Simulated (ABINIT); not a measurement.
Li3OBr (Pm-3m), treated twice.

The structure is cubic, space group Pm-3m (No. 221). Conventional cell: a = 3.949 Å, b = 3.949 Å, c = 3.949 Å, α = 90.00°, β = 90.00°, γ = 90.00°. Li has 2 O at 1.97 Å and 8 Li at 2.79 Å and 4 Br at 2.79 Å nearest. Br has 12 Li at 2.79 Å nearest. Nearest to O lie 6 Li at 1.97 Å. Farther neighbours and most contacts between anions are not listed.

```
Li Br O
1.0
     3.94864    0.00000    0.00000
     0.00000    3.94864    0.00000
     0.00000    0.00000    3.94864
Li Br O
3 1 1
Direct
  0.50000 0.00000 0.00000
  0.00000 0.00000 0.50000
  0.00000 0.50000 0.00000
  0.50000 0.50000 0.50000
  0.00000 0.00000 0.00000
```

The cell and positions are those that the Materials Project relaxed with its own functionals (PBE, PBE+U or r2SCAN), kept fixed.

The first (ABINIT, G0W0 on LDA, norm-conserving files, 2×2×2 mesh, 51 bands, screening to 106.1 eV, Godby-Needs plasmon pole) moved the gap on the mesh from 4.25 eV to 5.98 eV.

Q: What gap does the second give (ABINIT, evGW0 on LDA, norm-conserving files, 2×2×2 mesh, 51 bands, screening to 106.1 eV, Godby-Needs plasmon pole, carried to self-consistency)?

6.26 eV, that is +0.29 eV from the first. Updating the levels in G widens the gap a little.

The 2×2×2 mesh is coarse for this cell, which bears on the long-range parts of exchange and screening.

The many-body steps are scalar-relativistic: spin-orbit coupling is not in them.

Measured cost of this study's runs, whether or not they are used above (ABINIT, LDA, Li3BrO, 5 atoms, cutoff 36 Ha), all on 4 MPI ranks of Arm Neoverse V2, shared host:

| run | k-mesh | bands | screening cutoff | frequencies | runs | wall time |
| --- | --- | --- | --- | --- | --- | --- |
| SCF | 6×6×6 | – | – | – | 1 | 14 s |
| states at fixed density | 2×2×2 | 55 | – | – | 1 | 9.1 s |
| screening | 2×2×2 | 51 | 3.9 Ha | plasmon pole | 1 | 3.8 s |
| G0W0 self-energy | 2×2×2 | 51 | 3.9 Ha | plasmon pole | 1 | 3.4 s |
| evGW0 self-energy, one cycle | 2×2×2 | 51 | 3.9 Ha | plasmon pole | 3 | 9.3 to 9.7 s each |

Each time is that of one step. Some steps read the files of earlier runs, which need not all be listed here.

[Paths, hosts, dates, memory and timing lines, banners, echoed tables and standing remarks are left out of the program output.]

[Logs are printed without paths, hosts, clocks, repeated set-up lines and the standing remarks that a program may print on its own settings, such as how far it seeks lower states.]

[Runs of the session that timed out or met a known fault of the program may be left out.]

[Hosts, paths, dates, database ids (printed as entryN), source tags and the programs' standing remarks are cut or masked in the printed files.]

[G0W0 gaps are taken among the corrected bands and points alone; a level outside them can change the order at an edge.]

[Where the unnamed code stands beside ABINIT at settings called matched, ABINIT's density can come from a denser mesh and the files from another edition; pairs whose starting gaps differed by over 0.03 eV were left out, so agreement reads better than it is.]
